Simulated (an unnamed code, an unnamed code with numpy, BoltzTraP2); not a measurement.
# BaGaSnH: deformation potentials from strained cells

Aim: how do the band edges of BaGaSnH move and split under small strains? The cell was relaxed beforehand at this level; its volume lies 6.4 % under that of the starting entry.

Program: the unnamed code. Level of theory: DFT PBEsol, scalar-relativistic, plane waves, PAW. Results are calculated unless marked as measured.

Report form: the programs' logs are mostly left out.

## (1) The starting structure

It takes space group P3m1 (No. 156, trigonal). Conventional cell: a = 4.530 Å, b = 4.530 Å, c = 5.215 Å, α = 90.00°, β = 90.00°, γ = 120.00°. Nearest to Ba lie 3 H at 2.65 Å. Ga has 1 H at 1.73 Å and 3 Sn at 2.70 Å nearest. Sn has 3 Ga at 2.70 Å nearest. H has 1 Ga at 1.73 Å and 3 Ba at 2.65 Å nearest. Farther neighbours are not listed.

## (2) Tight relaxation

The runs that follow take small differences, which need a base closer to rest than an ordinary relaxation gives.

Contents of input.yaml:

```yaml
crystal:
  lattice:
    - [4.5302314364, 0.0, 0.0]
    - [-2.2651157182, 3.9232955089, 0.0]
    - [0.0, 0.0, 5.2150466785]
  atoms:
    - { symbol: Ba, position: [0.3333333333, 0.6666666667, 0.0002650241] }
    - { symbol: Ga, position: [0.0, 0.0, 0.5835485067] }
    - { symbol: Sn, position: [0.6666666667, 0.3333333333, 0.4569774469] }
    - { symbol: H, position: [0.0, 0.0, 0.9155090222] }
kpoints:
  mp_grid: { grid: [9, 9, 8] }
hamiltonian:
  xc: pbesol
scf:
  occupations: { method: fixed }
output:
  forces: true
  stress: true
  eigenvalues: true
relax:
  adjacent_minimum: "off"
  f_tol: 0.001
  max_steps: 60
  cell: { stress_tol: 0.01 }
```

Started as:

```console
$ dft run input.yaml --threads 2 --pin off --max-ram 5120MiB --backend cpu --events-out ev --progress --plain --runs-dir out
```

Wall time 16 s (2 threads of AMD EPYC 9R45, shared host); peak memory 0.55 GiB; 31 s of CPU time.

Little changed from the start: no atom moved by 0.005 Å and no cell edge by 0.1 %.

Numbers from this step:

- free energy: -15573.4589 eV
- pressure: 4.84e-4 GPa
- energy per atom: -3893.3647 eV
- volume per atom: 23.17 Å³
- VBM k: 0, 0, -0.5
- CBM k: 0, 0, -0.5
- gap on the ground-state mesh: 0.3184 eV
- direct gap on the ground-state mesh: 0.3184 eV

## (3) Curvature at the band edges

The curvature is taken from levels at small steps around each extremum, in 13 directions and at two step lengths.

Contents of input.yaml:

```yaml
crystal:
  lattice:
    - [4.5301832398, 0.0, 0.0]
    - [-2.2650916199, 3.9232537694, 0.0]
    - [0.0, 0.0, 5.2148442122]
  atoms:
    - { symbol: Ba, position: [0.3333333333, 0.6666666667, 0.0002372044] }
    - { symbol: Ga, position: [0.0, 0.0, 0.5836144241] }
    - { symbol: Sn, position: [0.6666666667, 0.3333333333, 0.4569176368] }
    - { symbol: H, position: [0.0, 0.0, 0.9155307346] }
kpoints:
  mp_grid: { grid: [9, 9, 8] }
hamiltonian:
  xc: pbesol
scf:
  occupations: { method: gaussian, width: 0.01 }
  n_extra_bands: 10
output:
  eigenvalues: true
  eigenstates:
    kpoints:
      - [0.0, 0.0, -0.5]
      - [0.005768008, -0.002884004, -0.5]
      - [0.0, 0.004995242, -0.5]
      - [0.0, 0.0, -0.493360254]
      - [0.004078598, 0.00149287, -0.5]
      - [0.004078598, -0.005571468, -0.5]
      - [0.004078598, -0.002039299, -0.495304991]
      - [0.004078598, -0.002039299, -0.504695009]
      [... 204 more points cut here ...]
checkpoint:
  read: start.run
  write: ck
  compress: false
  write_wavefunctions: false
  write_every: 100000
```

Wall time 10 s (2 threads); peak memory 0.61 GiB; 20 s of CPU time.

Numbers from this step:

| Quantity | Value |
| --- | --- |
| gap | 0.3184 eV |
| least direct gap at the extrema | 0.3184 eV |

Principal masses from central differences at 0.008 and 0.03 1/Å; none where several bands meet, where no mass tensor could be fitted or where the gap at the point is too small for a parabola. Band extrema:

```
      band  point  k1    k2    k3  valleys in the zone  degeneracy  E - E_VBM (eV)  direct gap there (eV)  m1 (m_e)  m2 (m_e)  m3 (m_e)  DOS mass of one valley (m_e)  conductivity mass (m_e)  non-parabolicity (1/eV)
conduction      A   0     0  -0.5                    1           1          0.3184                 0.3184    0.0186    0.0186     0.128                        0.0354                    0.026                      3.1
conduction      M   0  -0.5     0                    3           1          0.5462                   1.28     0.115     0.512      6.97                         0.742                    0.277                     0.49
conduction      Γ   0     0     0                    1           1          0.6318                  1.221     0.108     0.108      1.16                         0.238                    0.155                     0.56
   valence      A   0     0  -0.5                    1           2               0                 0.3184         -         -         -                             -                        -                        -
```

The refined gap is 0.318 eV, within a few meV of the value on the ground-state mesh. Spin–orbit coupling is left out, and with these heavy atoms it can move the edges and change the masses.

## (4) Strained cell: uniform, +0.5 %

Uniform scaling of the cell gives the volume potentials and the stiffness against it.

The cell differs from the one that the last finished run ended in (a 4.530 → 4.553 Å, b 4.530 → 4.553 Å, c 5.215 → 5.241 Å).

Contents of input.yaml:

```yaml
crystal:
  lattice:
    - [4.552834156, 0.0, 0.0]
    - [-2.276417078, 3.9428700383, 0.0]
    - [0.0, 0.0, 5.2409184332]
  atoms:
    - { symbol: Ba, position: [0.3333333333, 0.6666666667, 0.0002372044] }
    - { symbol: Ga, position: [0.0, 0.0, 0.5836144241] }
    - { symbol: Sn, position: [0.6666666667, 0.3333333333, 0.4569176368] }
    - { symbol: H, position: [0.0, 0.0, 0.9155307346] }
kpoints:
  mp_grid: { grid: [9, 9, 6] }
hamiltonian:
  xc: pbesol
scf:
  occupations: { method: gaussian, width: 0.01 }
  n_extra_bands: 8
output:
  forces: true
  stress: true
  eigenvalues: true
  eigenstates:
    kpoints:
      - [0.0, 0.0, 0.5]
      - [0.5, 0.5, 0.0]
      - [0.0, 0.5, 0.0]
      - [0.5, 0.0, 0.0]
      - [0.0, 0.0, 0.0]
      - [0.0, 0.0, 0.5]
  write_potential: true
  volumetric_format: npy
relax:
  adjacent_minimum: "off"
  f_tol: 0.002
  max_steps: 30
```

Wall time 13 s (2 threads); peak memory 0.54 GiB; 26 s of CPU time.

No atom moved by 0.005 Å in the relaxation.

From the run's Fermi level; bands 1 to 19 are filled. Levels at the listed points:

```csv
k1,k2,k3,band 17 (eV),band 18 (eV),band 19 (eV),band 20 (eV),band 21 (eV),band 22 (eV)
0,0,0.5,-0.2142,-0.1218,-0.1218,0.1215,1.252,1.252
0.5,0.5,0,-3.259,-1.377,-0.8421,0.4207,1.598,2.625
0,0.5,0,-3.259,-1.377,-0.8421,0.4207,1.598,2.625
0.5,0,0,-3.259,-1.377,-0.8421,0.4207,1.598,2.625
0,0,0,-1.325,-0.6987,-0.6987,0.4749,2.989,2.989
0,0,0.5,-0.2142,-0.1218,-0.1218,0.1215,1.252,1.252
```

The pressure is -0.65 GPa.

## (5) Strained cell: uniform, -0.5 %

The opposite sign, so that central differences cancel the even orders.

The cell differs from the one that the last finished run ended in (a 4.553 → 4.508 Å, b 4.553 → 4.508 Å, c 5.241 → 5.189 Å).

Edit input.yaml of step 4 so:

```diff
@@ -2,5 +2,5 @@
   lattice:
-    - [4.552834156, 0.0, 0.0]
-    - [-2.276417078, 3.9428700383, 0.0]
-    - [0.0, 0.0, 5.2409184332]
+    - [4.5075323236, 0.0, 0.0]
+    - [-2.2537661618, 3.9036375006, 0.0]
+    - [0.0, 0.0, 5.1887699911]
   atoms:
```

The job ended after 13 s (2 threads; peak memory 0.53 GiB; 25 s of CPU time).

Hardly anything moved in the relaxation; the energy changed by under 0.2 meV an atom.

From the run's Fermi level; bands 1 to 19 are filled. Levels at the listed points:

```
 k1   k2   k3  band 17 (eV)  band 18 (eV)  band 19 (eV)  band 20 (eV)  band 21 (eV)  band 22 (eV)
  0    0  0.5       -0.2866       -0.1977       -0.1977        0.1975         1.179         1.179
0.5  0.5    0        -3.392         -1.48       -0.9475        0.3526         1.578         2.587
  0  0.5    0        -3.392         -1.48       -0.9475        0.3526         1.578         2.587
0.5    0    0        -3.392         -1.48       -0.9475        0.3526         1.578         2.587
  0    0    0        -1.393       -0.8003       -0.8003        0.4694         2.975         2.975
  0    0  0.5       -0.2866       -0.1977       -0.1977        0.1975         1.179         1.179
```

The pressure is 0.70 GPa.

## (6) Strained cell: along x, +0.5 %

A stretch along x gives the potentials and stresses for that axis.

The cell differs from the one that the last finished run ended in (a 4.508 → 4.553 Å, b 4.508 → 4.536 Å, c 5.189 → 5.215 Å).

Edit input.yaml of step 5 so:

```diff
@@ -2,5 +2,5 @@
   lattice:
-    - [4.5075323236, 0.0, 0.0]
-    - [-2.2537661618, 3.9036375006, 0.0]
-    - [0.0, 0.0, 5.1887699911]
+    - [4.552834156, 0.0, 0.0]
+    - [-2.276417078, 3.9232537694, 0.0]
+    - [0.0, 0.0, 5.2148442122]
   atoms:
```

Elapsed: 29 s, on 2 threads; peak memory 0.68 GiB; 57 s of CPU time.

Hardly anything moved in the relaxation; the energy changed by under 0.2 meV an atom.

From the run's Fermi level; bands 1 to 19 are filled. Levels at the listed points:

```csv
k1,k2,k3,band 17 (eV),band 18 (eV),band 19 (eV),band 20 (eV),band 21 (eV),band 22 (eV)
0,0,0.5,-0.2277,-0.1621,-0.1353,0.1353,1.213,1.236
0.5,0.5,0,-3.29,-1.397,-0.8651,0.4077,1.609,2.626
0,0.5,0,-3.289,-1.432,-0.8631,0.3745,1.589,2.603
0.5,0,0,-3.29,-1.397,-0.8651,0.4077,1.609,2.626
0,0,0,-1.336,-0.7521,-0.7215,0.4677,2.972,2.995
0,0,0.5,-0.2277,-0.1621,-0.1353,0.1353,1.213,1.236
```

## (7) Strained cell: along x, -0.5 %

The same strain reversed: the difference of the two runs gives the linear term.

The cell differs from the one that the last finished run ended in (a 4.553 → 4.508 Å, b 4.536 → 4.525 Å, γ 120.1 → 119.9°).

Edit input.yaml of step 6 so:

```diff
@@ -2,4 +2,4 @@
   lattice:
-    - [4.552834156, 0.0, 0.0]
-    - [-2.276417078, 3.9232537694, 0.0]
+    - [4.5075323236, 0.0, 0.0]
+    - [-2.2537661618, 3.9232537694, 0.0]
     - [0.0, 0.0, 5.2148442122]
```

Run time: 23 s. Hardware: 2 threads; peak memory 0.68 GiB.

Hardly anything moved in the relaxation; the energy changed by under 0.2 meV an atom.

From the run's Fermi level; bands 1 to 19 are filled. Levels at the listed points:

```
 k1   k2   k3  band 17 (eV)  band 18 (eV)  band 19 (eV)  band 20 (eV)  band 21 (eV)  band 22 (eV)
  0    0  0.5       -0.2853       -0.1969       -0.1684        0.1684         1.185         1.206
0.5  0.5    0        -3.372        -1.472       -0.9359        0.3535         1.554         2.574
  0  0.5    0        -3.373        -1.436       -0.9371         0.386         1.575         2.598
0.5    0    0        -3.372        -1.472       -0.9359        0.3535         1.554         2.574
  0    0    0        -1.394       -0.7899       -0.7577        0.4643         2.957         2.981
  0    0  0.5       -0.2853       -0.1969       -0.1684        0.1684         1.185         1.206
```

## (8) Strained cell: along z, +0.5 %

A stretch along z gives the potentials and stresses for that axis.

The cell differs from the one that the last finished run ended in (a 4.508 → 4.530 Å, c 5.215 → 5.241 Å; other edges change by under 0.2 %).

Edit input.yaml of step 7 so:

```diff
@@ -2,5 +2,5 @@
   lattice:
-    - [4.5075323236, 0.0, 0.0]
-    - [-2.2537661618, 3.9232537694, 0.0]
-    - [0.0, 0.0, 5.2148442122]
+    - [4.5301832398, 0.0, 0.0]
+    - [-2.2650916199, 3.9232537694, 0.0]
+    - [0.0, 0.0, 5.2409184332]
   atoms:
```

The job ended after 14 s (2 threads; peak memory 0.54 GiB; 27 s of CPU time).

From the run's Fermi level; bands 1 to 19 are filled. Levels at the listed points:

```
 k1   k2   k3  band 17 (eV)  band 18 (eV)  band 19 (eV)  band 20 (eV)  band 21 (eV)  band 22 (eV)
  0    0  0.5       -0.2709        -0.155        -0.155        0.1548         1.224         1.224
0.5  0.5    0         -3.34        -1.427       -0.9124        0.3891         1.556         2.589
  0  0.5    0         -3.34        -1.427       -0.9124        0.3891         1.556         2.589
0.5    0    0         -3.34        -1.427       -0.9124        0.3891         1.556         2.589
  0    0    0        -1.381       -0.7348       -0.7348        0.4721         2.975         2.975
  0    0  0.5       -0.2709        -0.155        -0.155        0.1548         1.224         1.224
```

## (9) Strained cell: along z, -0.5 %

The cell differs from the one that the last finished run ended in (c 5.241 → 5.189 Å).

Edit input.yaml of step 8 so:

```diff
@@ -4,3 +4,3 @@
     - [-2.2650916199, 3.9232537694, 0.0]
-    - [0.0, 0.0, 5.2409184332]
+    - [0.0, 0.0, 5.1887699911]
   atoms:
```

The job ended after 13 s (2 threads; peak memory 0.54 GiB; 26 s of CPU time).

From the run's Fermi level; bands 1 to 19 are filled. Levels at the listed points:

```
 k1   k2   k3  band 17 (eV)  band 18 (eV)  band 19 (eV)  band 20 (eV)  band 21 (eV)  band 22 (eV)
  0    0  0.5        -0.229       -0.1638       -0.1638        0.1636         1.207         1.207
0.5  0.5    0        -3.308        -1.429       -0.8748        0.3852         1.619         2.625
  0  0.5    0        -3.308        -1.429       -0.8748        0.3852         1.619         2.625
0.5    0    0        -3.308        -1.429       -0.8748        0.3852         1.619         2.625
  0    0    0        -1.335       -0.7633       -0.7633        0.4725          2.99          2.99
  0    0  0.5        -0.229       -0.1638       -0.1638        0.1636         1.207         1.207
```

## (10) Deformation potentials

Levels of different cells share no zero. Differences between bands need none; single edges are taken against the potential at the nuclei and a deep semicore band.

This step: DFT PBEsol, scalar-relativistic, plane waves, PAW (unnamed code with numpy post-processing).

Numbers from this step:

```yaml
modulus_for_uniform_scaling_voigt: 45 GPa
conduction_volume_potential: -2.302 eV, from the deepest semicore band
valence_volume_potential: 2.758 eV, from the deepest semicore band
longitudinal_constants: 110.1, 110.1, 49.3 GPa, along x, y and z of the run's Cartesian frame, ions relaxed
effective_acoustic_potentials: 5.29, 5.02 eV, electrons and holes, as the scattering model takes them: the volume part, with a shear part where a uniaxial potential or b and d were obtained; below cubic symmetry the r.m.s. over the strain directions that were run, each counted once
bulk_modulus: 39.1 GPa
volume_deformation_potential_of_the_gap: -5.061 eV, dE_gap/dlnV
pressure_coefficient_of_the_gap: 92.8 meV/GPa
```

Central differences at +-0.005; hydro per unit volume strain; mean over a degenerate set; potential at the nuclei: smooth potential under a Gaussian of 0.2 Å, mean over atoms; neither reference gives absolute potentials. Deformation, by row:

```csv
strain,band,point,kx (Å⁻¹),ky (Å⁻¹),kz (Å⁻¹),"dE/d(strain), from the electrostatic potential at the nuclei (eV)",the same from the deepest semicore band (eV),lowest branch less the mean (eV),highest branch less the mean (eV)
hydro,conduction,A,0,0,-0.602,-4.632,-2.302,-,-
hydro,conduction,M,-0.693,0.4,0,0.168,2.498,-,-
hydro,conduction,Γ,0,0,0,-1.917,0.413,-,-
hydro,valence,A,0,0,-0.602,0.428,2.758,0,0
xx,conduction,A,0,0,-0.602,-7.642,-5.805,-,-
xx,conduction,M,-0.693,0.4,0,1.09,2.927,-,-
xx,conduction,M,0,-0.801,0,-5.481,-3.644,-,-
xx,conduction,Γ,0,0,0,-3.996,-2.159,-,-
xx,valence,A,0,0,-0.602,-0.941,0.896,-2.761,2.761
zz,conduction,A,0,0,-0.602,1.412,4.728,-,-
zz,conduction,M,-0.693,0.4,0,2.685,6.001,-,-
zz,conduction,Γ,0,0,0,2.252,5.568,-,-
zz,valence,A,0,0,-0.602,3.167,6.483,0,0
```

One per cent more volume, by uniform scaling, moves the gap of 0.32 eV by -51 meV.

## (11) Results

```
modulus for uniform scaling (Voigt)     : 45 GPa
conduction volume potential             : -2.302 eV, from the deepest semicore band
valence volume potential                : 2.758 eV, from the deepest semicore band
longitudinal constants                  : 110.1, 110.1, 49.3 GPa, along x, y and z of the run's Cartesian frame, ions relaxed
effective acoustic potentials           : 5.29, 5.02 eV, electrons and holes, as the scattering model takes them: the volume part, with a shear part where a uniaxial potential or b and d were obtained; below cubic symmetry the r.m.s. over the strain directions that were run, each counted once
bulk modulus                            : 39.1 GPa
volume deformation potential of the gap : -5.061 eV, dE_gap/dlnV
pressure coefficient of the gap         : 92.8 meV/GPa
```

**Reading.** The gap changes by -5.06 eV per unit of uniform volume strain, and by 93 meV per GPa of hydrostatic pressure. Uniform shrinking of the cell opens the gap. Pressure strains the axes unevenly, so the pressure coefficient follows from the strain along each axis and is not the volume potential over the bulk modulus. Differences between bands need no reference. Shifts of a single edge depend on the reference, and neither one used here is absolute. The order of the valleys is fragile: by their volume potentials in PBEsol the M valley drops below the A valley at a volume change of about -4.7 %. Spin–orbit coupling is left out, which can shift and split bands of the heavier elements. Below cubic symmetry pressure strains the axes unequally, so the pressure coefficient is built from the potentials along the axes and differs from −a/B.

[Launcher and loader lines and one remark on files are left out of these logs.]

[Logs are printed without paths, hosts, clocks, repeated set-up lines and the standing remarks that a program may print on its own settings, such as how far it seeks lower states.]

[Hosts, paths, dates, database ids (printed as entryN), source tags and the programs' standing remarks are cut or masked in the printed files.]
